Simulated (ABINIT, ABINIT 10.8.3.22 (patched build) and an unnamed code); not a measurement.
# Excitons of NaHO (R3m): kernels and approximations

Wanted: excitons and ε₂ of NaHO (R3m), with cost.

Calculated with ABINIT 10.8.3.22 (patched build) and the unnamed code; LDA and many-body steps on it, plane waves.

## (1) Starting point

It takes space group R3m (No. 160, trigonal). The conventional cell has a = 3.811 Å, b = 3.811 Å, c = 7.622 Å, α = 90.00°, β = 90.00°, γ = 120.00°. Nearest to Na lie 3 H at 2.26 Å and 6 O at 2.44 to 2.65 Å. H has 1 O at 0.97 Å and 3 Na at 2.26 Å nearest. O has 1 H at 0.97 Å and 6 Na at 2.44 to 2.65 Å nearest. Farther neighbours and most contacts between anions are not listed.

The cell and positions are those that the Materials Project relaxed with its own functionals (PBE, PBE+U or r2SCAN), kept fixed.

## (2) Empty states on the mesh, 4×4×4 mesh, 27 bands

This step: ABINIT 10.8.3.22 (patched build); DFT, LDA, plane waves, norm-conserving pseudopotentials.

The sums over transitions need many empty states on a uniform mesh; this step solves for them.

File run.abi:

```
acell 3*1.0 Angstrom
rprim 
  1.905653384186 1.100229494321 2.540512334809
  -1.905653384186 1.100229494321 2.540512334809
  -0.000000000000 -2.200458988704 2.540512334782
ntypat 3
znucl 11 1 8
natom 3
typat 1 2 3
xred 
  0.014030000000 0.014030000000 0.014030000000
  0.613306000000 0.613306000000 0.613306000000
  0.485869000000 0.485869000000 0.485869000000
pp_dirpath "pseudos"
pseudos "Na.upf, H.upf, O.upf"
ecut 38
ngkpt 4 4 4
nshiftk 1
shiftk 0 0 0
kptopt 1
chksymbreak 0
iscf -2
irdden 1
istwfk *1
nband 27
nbdbuf 4
tolwfr 1e-09
nstep 60
prtvol 0
indata_prefix "in"
outdata_prefix "out"
tmpdata_prefix "tmp"
```

On the command line:

```console
$ abinit run.abi > log
```

Numbers of over 12 decimals in the logs are rounded to 6 here.

The log of the run:

```text
.Version 10.8.3.22 of ABINIT. v10.8.2 released Aug 2026.

 Symmetries : space group R3 m (#160); Bravais hR (rhombohedral)
[... echo of the input left out ...]
== DATASET  1 ==================================================================
-   mpi_nproc: 1, omp_nthreads: -1 (-1 if OMP is not activated)

--- !DatasetInfo
iteration_state: {dtset: 1, }
dimensions: {natom: 3, nkpt: 13, mband: 27, nsppol: 1, nspinor: 1, nspden: 1, mpw: 2428, }
cutoff_energies: {ecut:  38.0, pawecutdg:  -1.0, }
[...]
0.08719    0.44655    0.44655    0.45892    0.59542    0.63627    0.63627    0.70792
   0.70792    0.82733    0.94200    0.94200    0.94787    1.06558    1.26880    1.26880
   1.29021    1.36053    1.49916
 prteigrs : prtvol=0 or 1, do not print more k-points.

== END DATASET(S) ==============================================================
================================================================================

 -outvars: echo values of variables after computation  --------
            nband          27
             nkpt          13
          spgroup         160
 [... the other variables as echoed above ...]

 Calculation completed.
```

Run time: 8.1 s. Hardware: 1 MPI rank of Arm Neoverse V2, shared host; peak memory 0.07 GiB.

This step gave:

| Item | Value |
| --- | --- |
| gap | 3.075 eV |
| k of the valence top | 0, 0, 0 |
| k of the conduction bottom | 0, 0, 0 |
| least direct gap | 3.075 eV |
| k points computed | 13 |
| lowest point of the top converged band, above the valence top | 31.43 eV |

On this mesh the gap is 3.075 eV.

The density comes from a self-consistent run that is not shown.

## (3) Screening, 4×4×4 mesh, 23 bands, screening to 98 eV

The RPA dielectric matrix is built and inverted for each q.

This step: RPA screening on LDA, plane waves, norm-conserving pseudopotentials.

run.abi, as its differences from that of step 2:

```diff
@@ -21,10 +21,11 @@
 chksymbreak 0
-iscf -2
-irdden 1
 istwfk *1
-nband 27
-nbdbuf 4
-tolwfr 1e-09
-nstep 60
-prtvol 0
+occopt 1
+irdwfk 1
+optdriver 3
+nband 23
+ecuteps 3.6
+inclvkb 2
+awtr 1
+symchi 1
 indata_prefix "in"
```

On the command line:

```console
$ abinit run.abi > log
```

The log of the run:

```text
.Version 10.8.3.22 of ABINIT. v10.8.2 released Aug 2026.

 Symmetries : space group R3 m (#160); Bravais hR (rhombohedral)
[... echo of the input left out ...]
== DATASET  1 ==================================================================
-   mpi_nproc: 1, omp_nthreads: -1 (-1 if OMP is not activated)

--- !DatasetInfo
iteration_state: {dtset: 1, }
dimensions: {natom: 3, nkpt: 13, mband: 23, nsppol: 1, nspinor: 1, nspden: 1, mpw: 2428, }
cutoff_energies: {ecut:  38.0, pawecutdg:  -1.0, }
[...]
--------------------------------------------------------------------------------
[... chi0 elements left out ...]
 For q-point:  0.000010 0.000020 0.000030
  dielectric constant =   2.3584
  dielectric constant without local fields =   2.5582

  Average fulfillment of the sum rule on Im[epsilon] for q-point    1 :     19.37  [%]
[... wings left out ...]
  q-point number  2        q = ( 0.250000, 0.000000, 0.000000) [r.l.u.]
--------------------------------------------------------------------------------
[... chi0 elements left out ...]
  Average fulfillment of the sum rule on Im[epsilon] for q-point    2 :     36.03  [%]

 [... 11 further q-points ...]
```

The job ended after 9.2 s (1 MPI rank; peak memory 0.14 GiB).

This step gave:

| Quantity | Value |
| --- | --- |
| ε∞ with local fields, on this mesh, along the program's q direction | 2.358 |
| the same without local fields | 2.558 |
| plasma frequency | 26.27 eV |
| plane waves in the screening matrix | 65 |

Local fields lower ε∞ by 8 %. On a Γ-centred mesh this coarse the value itself is usually too large, while a short band sum pulls it down.

## (4) Self-energy, 4×4×4 mesh, 23 bands, screening to 98 eV

The self-energy is evaluated for the states that the input lists, and the levels follow from it, in one-shot runs by the linearised quasiparticle equation.

This step: G0W0 on LDA, plane waves, norm-conserving pseudopotentials.

run.abi, as its differences from that of step 3:

```diff
@@ -24,8 +24,15 @@
 irdwfk 1
-optdriver 3
+optdriver 4
 nband 23
+gwcalctyp 0
+ecutsigx 38
+symsigma 1
+nkptgw 1
+kptgw 
+  0.0000000000 0.0000000000 0.0000000000
+bdgw 
+  7 11
 ecuteps 3.6
-inclvkb 2
-awtr 1
-symchi 1
+irdscr 1
+ppmodel 1
 indata_prefix "in"
```

On the command line:

```console
$ abinit run.abi > log
```

The log of the run:

```text
.Version 10.8.3.22 of ABINIT. v10.8.2 released Aug 2026.

 Symmetries : space group R3 m (#160); Bravais hR (rhombohedral)
[... echo of the input left out ...]
== DATASET  1 ==================================================================
-   mpi_nproc: 1, omp_nthreads: -1 (-1 if OMP is not activated)

--- !DatasetInfo
iteration_state: {dtset: 1, }
dimensions: {natom: 3, nkpt: 13, mband: 23, nsppol: 1, nspinor: 1, nspden: 1, mpw: 2428, }
cutoff_energies: {ecut:  38.0, pawecutdg:  -1.0, }
[...]
9   2.373 -10.279  -5.721  -2.507   0.865  -0.156  -8.505   1.774   4.147
       10  12.151  -7.750  -2.331  -2.966   0.865  -0.156  -5.627   2.124  14.275
       11  12.151  -7.750  -2.331  -2.966   0.865  -0.156  -5.627   2.124  14.275

== END DATASET(S) ==============================================================
================================================================================

 -outvars: echo values of variables after computation  --------
           etotal      0.0000000000E+00
            nband          23
             nkpt          13
          spgroup         160
 [... the other variables as echoed above ...]

 Calculation completed.
```

Elapsed: 2.2 s, on 1 MPI rank; peak memory 0.16 GiB.

Numbers from this step:

- G0W0 gap on the points computed: 6.007 eV
- starting gap on the mesh: 3.075 eV
- k of the valence top: 0, 0, 0
- k of the conduction bottom: 0, 0, 0
- least direct G0W0 gap on the computed points: 6.007 eV

The gap on the mesh goes from 3.07 eV to 6.01 eV, a correction of +2.93 eV.

The gap opens by 2.932 eV; the next steps shift the empty bands rigidly by 2.932 eV.

## (5) Excitons

Optical absorption needs the electron-hole interaction, solved here in a basis of vertical transitions on the mesh.

This step: Bethe-Salpeter equation on LDA with a scissors shift, plane waves, norm-conserving pseudopotentials.

run.abi, as its differences from that of step 4:

```diff
@@ -24,15 +24,17 @@
 irdwfk 1
-optdriver 4
-nband 23
-gwcalctyp 0
-ecutsigx 38
-symsigma 1
-nkptgw 1
-kptgw 
-  0.0000000000 0.0000000000 0.0000000000
-bdgw 
-  7 11
+optdriver 99
+bs_calctype 1
+mbpt_sciss 2.932 eV
+bs_loband 6
+nband 10
+bs_exchange_term 1
+bs_coulomb_term 11
+bs_coupling 0
+bs_algorithm 1
+bs_freq_mesh 0 12 0.1 eV
+zcut 0.15 eV
 ecuteps 3.6
+ecutwfn 19
+inclvkb 2
 irdscr 1
-ppmodel 1
 indata_prefix "in"
```

On the command line:

```console
$ abinit run.abi > log
```

The log of the run:

```text
.Version 10.8.3.22 of ABINIT. v10.8.2 released Aug 2026.

 Symmetries : space group R3 m (#160); Bravais hR (rhombohedral)
[... echo of the input left out ...]
== DATASET  1 ==================================================================
-   mpi_nproc: 1, omp_nthreads: -1 (-1 if OMP is not activated)

--- !DatasetInfo
iteration_state: {dtset: 1, }
dimensions: {natom: 3, nkpt: 13, mband: 10, nsppol: 1, nspinor: 1, nspden: 1, mpw: 864, }
cutoff_energies: {ecut:  19.0, pawecutdg:  -1.0, }
electrons: {nelect:   1.60000000E+01, charge:   0.00000000E+00, occopt:   1.00000000E+00, tsmear:   1.00000000E-02, }

 Exciton: Calculation of dielectric properties by solving the Bethe-Salpeter equation
 in frequency domain and reciprocal space on a transitions basis set.
 Based on a program developed by L. Reining, V. Olevano, F. Sottile,
 S. Albrecht, and G. Onida. Incorporated in ABINIT by M. Giantomassi.

.Using double precision arithmetic ; gwpc =  8

[... cell and pseudopotentials left out ...]
--------------------------------------------------------------------------------

 ==== K-mesh for the wavefunctions ====
 Number of points in the irreducible wedge :    13
[... list of points left out ...]
 Together with  6 symmetry operations and time-reversal symmetry
 yields    64 points in the full Brillouin Zone.

 ==== Q-mesh for the screening function ====
 Number of points in the irreducible wedge :    13
[... list of points left out ...]
 Together with  6 symmetry operations and time-reversal symmetry
 yields    64 points in the full Brillouin Zone.

 vcoul_init : cutoff-mode = AUXILIARY_FUNCTION
 q-points for optical limit:   1
     1)      0.000010    0.000020    0.000030
 setmesh: FFT mesh size selected  =    18x   18x   18
          total number of points  =         5832

 ==== Fundamental parameters for the solution of the Bethe-Salpeter equation: ====
 Algorithm: Direct diagonalization.
 Dimension of the v, W matrices,  npweps  = 65
 Cutoff for the wavefunctions,    npwwfn  = 849
 Number of k-points in the IBZ,   nkibz   = 13
 Highest empty band included,     nband   = 10
 === Spin UP ===
 Number of resonant transitions          384
 Lowest occupied state                   6
 Highest occupied state                  8
 Lowest unoccupied state                 9
 Highest unoccupied state                10
 Minimum frequency [eV]           Emin    =   0.00
 Maximum frequency [eV]           Emax    =  12.00
 Frequency step [eV]              dE      =   0.10
 Lorentzian broadening [eV]       eta     =   0.15
 RPA L0 with KS energies and KS wavefunctions
 Scissors operator energy [eV] =          2.93
 Local fields effects (v term) included
 Excitonic effects (W term) included
 Full W_GG' included
 W is read from an external SCR file
 Resonant-only calculation (Hermitian case)

 Calculating epsilon_Macro(q-->0,w), along the following directions:
 q = (  0.910955  0.000000  0.000000) [r.l.u.]
 q = (  0.000000  0.910955  0.000000) [r.l.u.]
 q = (  0.000000  0.000000  0.910955) [r.l.u.]
 q = (  0.573143 -0.573143 -0.000000) [r.l.u.]
 q = (  0.330904  0.330904 -0.661808) [r.l.u.]
 q = (  0.764083  0.764083  0.764083) [r.l.u.]
 Number of electrons calculated from density =   15.9624; Expected =   16.0000
 average of density, n =  0.074012
 r_s =    1.4775
 omega_plasma =   26.2426 [eV]

. Writing resonant excitonic Hamiltonian on file out_BSR; file size=   0.00 [Gb].
 Direct diagonalization of the resonant excitonic Hamiltonian, Matrix size= 384
. Using LAPACK sequential version.
 Excitonic eigenvalues in eV up to n=   32
   4.53756   4.53869   5.93761   5.94120   6.24163   6.31740   6.31904   6.40628
   6.83111   6.83323   6.95816   6.96205   7.14289   7.19742   7.21854   7.22003
   7.24288   7.24315   7.39042   7.46011   7.48481   7.48566   7.49341   7.49530
   7.56196   7.56706   7.59228   7.61621   7.61973   7.66524   7.80157   7.80703

 First excitonic eigenvalue=    4.54 [eV]
 Last  excitonic eigenvalue=   17.74 [eV]

 GW  direct gap       6.01  0.00 [eV]
 EXC direct gap       4.54  0.00 [eV]
 EXC binding energy   1.47  0.00 [eV]

 Excitonic eigenvalues up to the GW energy gap [eV]
  1 (  4.54  0.00)
  2 (  4.54  0.00)
  3 (  5.94  0.00)
  4 (  5.94  0.00)

 Macroscopic dielectric function:
 omega [eV] <KS_RPA_nlf>  <GW_RPA_nlf>  <BSE>
   0.0000   2.1887   0.0000   1.8118   0.0000   2.1080   0.0000
   0.1000   2.1891   0.0012   1.8119   0.0003   2.1083   0.0008
   0.2000   2.1904   0.0025   1.8122   0.0006   2.1091   0.0017
   0.3000   2.1924   0.0038   1.8127   0.0009   2.1105   0.0025
   0.4000   2.1954   0.0051   1.8133   0.0011   2.1124   0.0034
   0.5000   2.1992   0.0064   1.8142   0.0014   2.1149   0.0042
   0.6000   2.2039   0.0078   1.8153   0.0017   2.1180   0.0051
   0.7000   2.2096   0.0093   1.8165   0.0020   2.1217   0.0060
   0.8000   2.2162   0.0109   1.8180   0.0023   2.1260   0.0070
   0.9000   2.2240   0.0125   1.8196   0.0026   2.1310   0.0079

 Writing KS-RPA macroscopic dielectric function without local fields to file: out_RPA_NLF_MDF
 Writing GW-RPA macroscopic dielectric function without local fields to file: out_GW_NLF_MDF
 Writing EXC Macroscopic dielectric function to file: out_EXC_MDF

== END DATASET(S) ==============================================================
================================================================================

 -outvars: echo values of variables after computation  --------
           etotal      0.0000000000E+00
            nband          10
             nkpt          13
          spgroup         160
 [... the other variables as echoed above ...]

 Calculation completed.
```

Elapsed: 5.3 s, on 1 MPI rank; peak memory 0.08 GiB.

This step gave:

* direct gap of the transition levels: 6.007 eV
* transitions in the window: 384
* first strong exciton (over a fiftieth of the strongest listed): 4.538 eV
* lowest state: 4.538 eV
* binding of the lowest state below the direct gap: 1.469 eV
* Coulomb term of one mesh cell: 1.366 eV

The binding is 1.1 times the screened Coulomb term of one mesh cell (1.37 eV), so it is not shown settled.

The lowest state lies at 4.538 eV, 1.469 eV under the direct gap.

Lines within 3 meV are set at the lowest of them, and the highest group, which the list may cut short, is left out. Exciton lines, with heights relative to the strongest:

```csv
position (eV),lines merged,"oscillator strength, relative"
4.538,2,100
5.938,1,43
5.941,1,42
6.242,1,0.0
6.317,2,0.1
6.406,1,0.0
6.831,2,2.3
6.958,1,3.7
6.962,1,3.5
7.143,1,35
7.197,1,6.6
```

Mean over the three Cartesian directions of q; broadening 0.15 eV; transition window only. Limits: finite bands, cutoff and mesh; coarse k mesh; exciton not shown settled in the k mesh. The ε₂ by photon energy; read off at these points:

```csv
photon energy (eV),BSE,no electron-hole interaction,"Kohn-Sham, no shift"
0.00,0,0,0
0.30,0.00237,8.3e-4,0.0035
0.60,0.00477,0.00167,0.0072
1.00,0.00833,0.00283,0.0132
1.30,0.0114,0.00373,0.0191
1.60,0.015,0.0047,0.0275
1.90,0.0194,0.00577,0.0409
2.30,0.0274,0.00743,0.0817
2.60,0.0359,0.00887,0.183
2.90,0.0486,0.0106,0.777
3.20,0.0689,0.0126,1.08
3.50,0.106,0.0152,0.252
3.90,0.246,0.0198,0.159
4.20,0.714,0.0248,0.231
4.50,3.89,0.0322,0.675
4.80,1.09,0.0443,1.92
5.10,0.411,0.0678,0.553
5.50,0.506,0.169,1.51
5.80,1.99,0.641,1.92
5.90,3.38,1.21,1.85
6.10,1.76,1.32,1.30
6.40,0.525,0.282,1.28
6.80,0.747,0.161,0.660
7.10,2.16,0.219,0.556
7.20,2.30,0.276,0.717
7.40,1.39,0.577,1.82
7.70,1.45,2.13,2.20
8.00,0.877,0.587,1.17
8.40,0.773,1.28,2.65
8.70,1.96,1.88,1.25
8.90,3.38,1.74,1.04
9.00,3.19,1.39,0.958
9.30,1.69,1.38,1.43
9.60,1.26,1.10,1.42
10.00,1.62,0.531,3.04
10.30,0.976,1.53,2.41
10.60,0.758,2.53,1.19
10.90,1.32,1.11,0.874
11.30,1.64,2.88,1.72
11.40,1.90,2.07,1.65
11.60,1.43,1.34,0.693
11.90,0.793,1.01,0.349
```

## (6) Triplet (no exchange term)

run.abi, as its differences from that of step 5:

```diff
@@ -27,5 +27,5 @@
 mbpt_sciss 2.932 eV
-bs_loband 6
+bs_loband 7
 nband 10
-bs_exchange_term 1
+bs_exchange_term 0
 bs_coulomb_term 11
@@ -33,3 +33,3 @@
 bs_algorithm 1
-bs_freq_mesh 0 12 0.1 eV
+bs_freq_mesh 0 10 0.1 eV
 zcut 0.15 eV
```

On the command line:

```console
$ abinit run.abi > log
```

The log of the run:

```text
.Version 10.8.3.22 of ABINIT. v10.8.2 released Aug 2026.

 Symmetries : space group R3 m (#160); Bravais hR (rhombohedral)
[... echo of the input left out ...]
== DATASET  1 ==================================================================
-   mpi_nproc: 1, omp_nthreads: -1 (-1 if OMP is not activated)

--- !DatasetInfo
iteration_state: {dtset: 1, }
dimensions: {natom: 3, nkpt: 13, mband: 10, nsppol: 1, nspinor: 1, nspden: 1, mpw: 864, }
cutoff_energies: {ecut:  19.0, pawecutdg:  -1.0, }
electrons: {nelect:   1.60000000E+01, charge:   0.00000000E+00, occopt:   1.00000000E+00, tsmear:   1.00000000E-02, }

 Exciton: Calculation of dielectric properties by solving the Bethe-Salpeter equation
 in frequency domain and reciprocal space on a transitions basis set.
 Based on a program developed by L. Reining, V. Olevano, F. Sottile,
 S. Albrecht, and G. Onida. Incorporated in ABINIT by M. Giantomassi.

.Using double precision arithmetic ; gwpc =  8

[... cell and pseudopotentials left out ...]
--------------------------------------------------------------------------------

 ==== K-mesh for the wavefunctions ====
 Number of points in the irreducible wedge :    13
[... list of points left out ...]
 Together with  6 symmetry operations and time-reversal symmetry
 yields    64 points in the full Brillouin Zone.

 ==== Q-mesh for the screening function ====
 Number of points in the irreducible wedge :    13
[... list of points left out ...]
 Together with  6 symmetry operations and time-reversal symmetry
 yields    64 points in the full Brillouin Zone.

 vcoul_init : cutoff-mode = AUXILIARY_FUNCTION
 q-points for optical limit:   1
     1)      0.000010    0.000020    0.000030
 setmesh: FFT mesh size selected  =    18x   18x   18
          total number of points  =         5832

[...]
Number of electrons calculated from density =   15.9624; Expected =   16.0000
 average of density, n =  0.074012
 r_s =    1.4775
 omega_plasma =   26.2426 [eV]

. Writing resonant excitonic Hamiltonian on file out_BSR; file size=   0.00 [Gb].
 Direct diagonalization of the resonant excitonic Hamiltonian, Matrix size= 256
. Using LAPACK sequential version.
 Excitonic eigenvalues in eV up to n=   32
   4.48618   4.48739   5.83837   5.84208   6.24165   6.30368   6.30557   6.40577
   6.79407   6.79671   6.89050   6.93732   6.94175   7.19821   7.20815   7.21002
   7.23880   7.23916   7.39036   7.46009   7.48095   7.48225   7.49017   7.49218
   7.55264   7.55796   7.60023   7.61062   7.61546   7.61752   7.79478   7.79985

 First excitonic eigenvalue=    4.49 [eV]
 Last  excitonic eigenvalue=   14.47 [eV]

 GW  direct gap       6.01  0.00 [eV]
 EXC direct gap       4.49  0.00 [eV]
 EXC binding energy   1.52  0.00 [eV]

 Excitonic eigenvalues up to the GW energy gap [eV]
  1 (  4.49  0.00)
  2 (  4.49  0.00)
  3 (  5.84  0.00)
  4 (  5.84  0.00)

 Macroscopic dielectric function:
 omega [eV] <KS_RPA_nlf>  <GW_RPA_nlf>  <BSE>
   0.0000   2.0321   0.0000   1.6890   0.0000   1.9695   0.0000
   0.1000   2.0325   0.0012   1.6891   0.0003   1.9698   0.0008
   0.2000   2.0336   0.0024   1.6894   0.0005   1.9706   0.0017
[...]
0.8000   2.0586   0.0105   1.6947   0.0022   1.9878   0.0070
   0.9000   2.0661   0.0121   1.6963   0.0024   1.9928   0.0080

 Writing KS-RPA macroscopic dielectric function without local fields to file: out_RPA_NLF_MDF
 Writing GW-RPA macroscopic dielectric function without local fields to file: out_GW_NLF_MDF
 Writing EXC Macroscopic dielectric function to file: out_EXC_MDF

== END DATASET(S) ==============================================================
================================================================================

 -outvars: echo values of variables after computation  --------
           etotal      0.0000000000E+00
            nband          10
             nkpt          13
          spgroup         160
 [... the other variables as echoed above ...]

 Calculation completed.
```

Elapsed: 3.4 s, on 1 MPI rank; peak memory 0.08 GiB.

The lowest triplet lies at 4.486 eV; without spin-orbit coupling triplets are dark, so no spectrum is read.

[end of part 1 of 3]

[Paths, hosts, dates, memory and timing lines, banners, echoed tables and standing remarks are left out of the program output.]

[Logs are printed without paths, hosts, clocks, repeated set-up lines and the standing remarks that a program may print on its own settings, such as how far it seeks lower states.]

[Runs of the session that timed out or met a known fault of the program may be left out.]

[Hosts, paths, dates, database ids (printed as entryN), source tags and the programs' standing remarks are cut or masked in the printed files.]

[G0W0 gaps are taken among the corrected bands and points alone; a level outside them can change the order at an edge.]

[Where the unnamed code stands beside ABINIT at settings called matched, ABINIT's density can come from a denser mesh and the files from another edition; pairs whose starting gaps differed by over 0.03 eV were left out, so agreement reads better than it is.]
